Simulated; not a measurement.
Consider ZrSiO4 (I4_1/a).

It takes space group I4_1/a (No. 88, tetragonal). Conventional cell: a = 4.734 Å, b = 4.734 Å, c = 10.510 Å, α = 90.00°, β = 90.00°, γ = 90.00°. Nearest to Zr lie 8 O at 2.14 to 2.27 Å. Si has 4 O at 1.66 Å nearest. Nearest to O lie 1 Si at 1.66 Å and 2 Zr at 2.14 to 2.27 Å. Farther neighbours and most contacts between anions are not listed.

```
Zr Si O
1.0
    -2.36700    2.36700    5.25500
     2.36700   -2.36700    5.25500
     2.36700    2.36700   -5.25500
Zr Si O
2 2 8
Cartesian
  0.0000 0.0000 5.2550
  2.3670 0.0000 2.6275
  0.0000 0.0000 0.0000
  0.0000 2.3670 2.6275
  1.2291 0.7501 0.8161
  1.6169 1.2291 -1.8114
  1.1379 1.6169 6.0711
  0.7501 1.1379 3.4436
  1.1379 -0.7501 7.0664
  0.7501 3.5049 -0.8161
  1.2291 3.1171 1.8114
  1.6169 -1.1379 4.4389
```

Geometry: measured cell, ions relaxed with LDA. The runs that relaxed it are not among those shown.

Gaps computed with an electronic-structure code without a self-energy: LDA 4.20 eV, LDA+SOC 4.20 eV, HSE06 6.05 eV and PBE0 6.83 eV.

**Question.** What gap should G0W0 on LDA give (4×4×4 mesh, 645 empty bands, screening to 180 eV, PAW set soft_1 files)?

About 6.32 eV: on its mesh the run moves the gap from 4.23 eV by +2.12 eV, and the mesh misses the edges by 0.03 eV. Among the scalar-relativistic levels given, HSE06 is nearest (−0.27 eV). Bands and cutoff are finite, so the gap is not at the basis limit. The miss can reach some tenths of an eV and take either sign; the mesh is an error of its own. The many-body steps are scalar-relativistic: spin-orbit coupling is not in them.

Wall times in the study that this comes from, which may hold more runs than are used here (ZrSiO4, 12 atoms), all on 1 × NVIDIA H100 80GB HBM3 (shared by up to 6 runs) with 3 threads of AMD EPYC 7R13 (Zen 3), shared host:

| run | level | k-mesh | cutoff | empty bands | screening cutoff | frequencies | runs | wall time |
| --- | --- | --- | --- | --- | --- | --- | --- | --- |
| SCF and bands | LDA | 8×8×8 | 420 eV | – | – | – | 1 | 10 s |
| G0W0 | LDA | 4×4×4 | 350 eV to 930 eV | 106 to 957 | 54 eV to 234 eV | contour deformation; plasmon pole | 7 | 31 s to 3.7 min each |
| SCF and bands | HSE06 | 4×4×4 | 420 eV | – | – | – | 1 | 44 s |
| SCF and bands | LDA, spin-orbit | 8×8×8 | 420 eV | – | – | – | 1 | 14 s |
| G0W0 | HSE06 | 4×4×4 | 420 eV | 645 | 180 eV | contour deformation | 1 | 3.6 min |
| SCF and optical response | LDA | 8×8×8 | 420 eV | – | – | – | 1 | 84 s |
| dielectric response | LDA | 6×6×6 | 420 eV | – | – | – | 1 | 67 s |
| SCF and bands | PBE0 | 4×4×4 | 420 eV | – | – | – | 1 | 49 s |
| G0W0 | PBE0 | 4×4×4 | 420 eV | 645 | 180 eV | contour deformation | 1 | 4 min |

[Paths, hosts, dates, memory and timing lines, banners, echoed tables and standing remarks are left out of the program output.]

[Logs are printed without paths, hosts, clocks, repeated set-up lines and the standing remarks that a program may print on its own settings, such as how far it seeks lower states.]

[Runs of the session that timed out or met a known fault of the program may be left out.]

[Cells called generated may have been cut or substituted from an entry of the Crystallography Open Database or the Materials Project.]

[Hosts, paths, dates, database ids (printed as entryN), source tags and the programs' standing remarks are cut or masked in the printed files.]
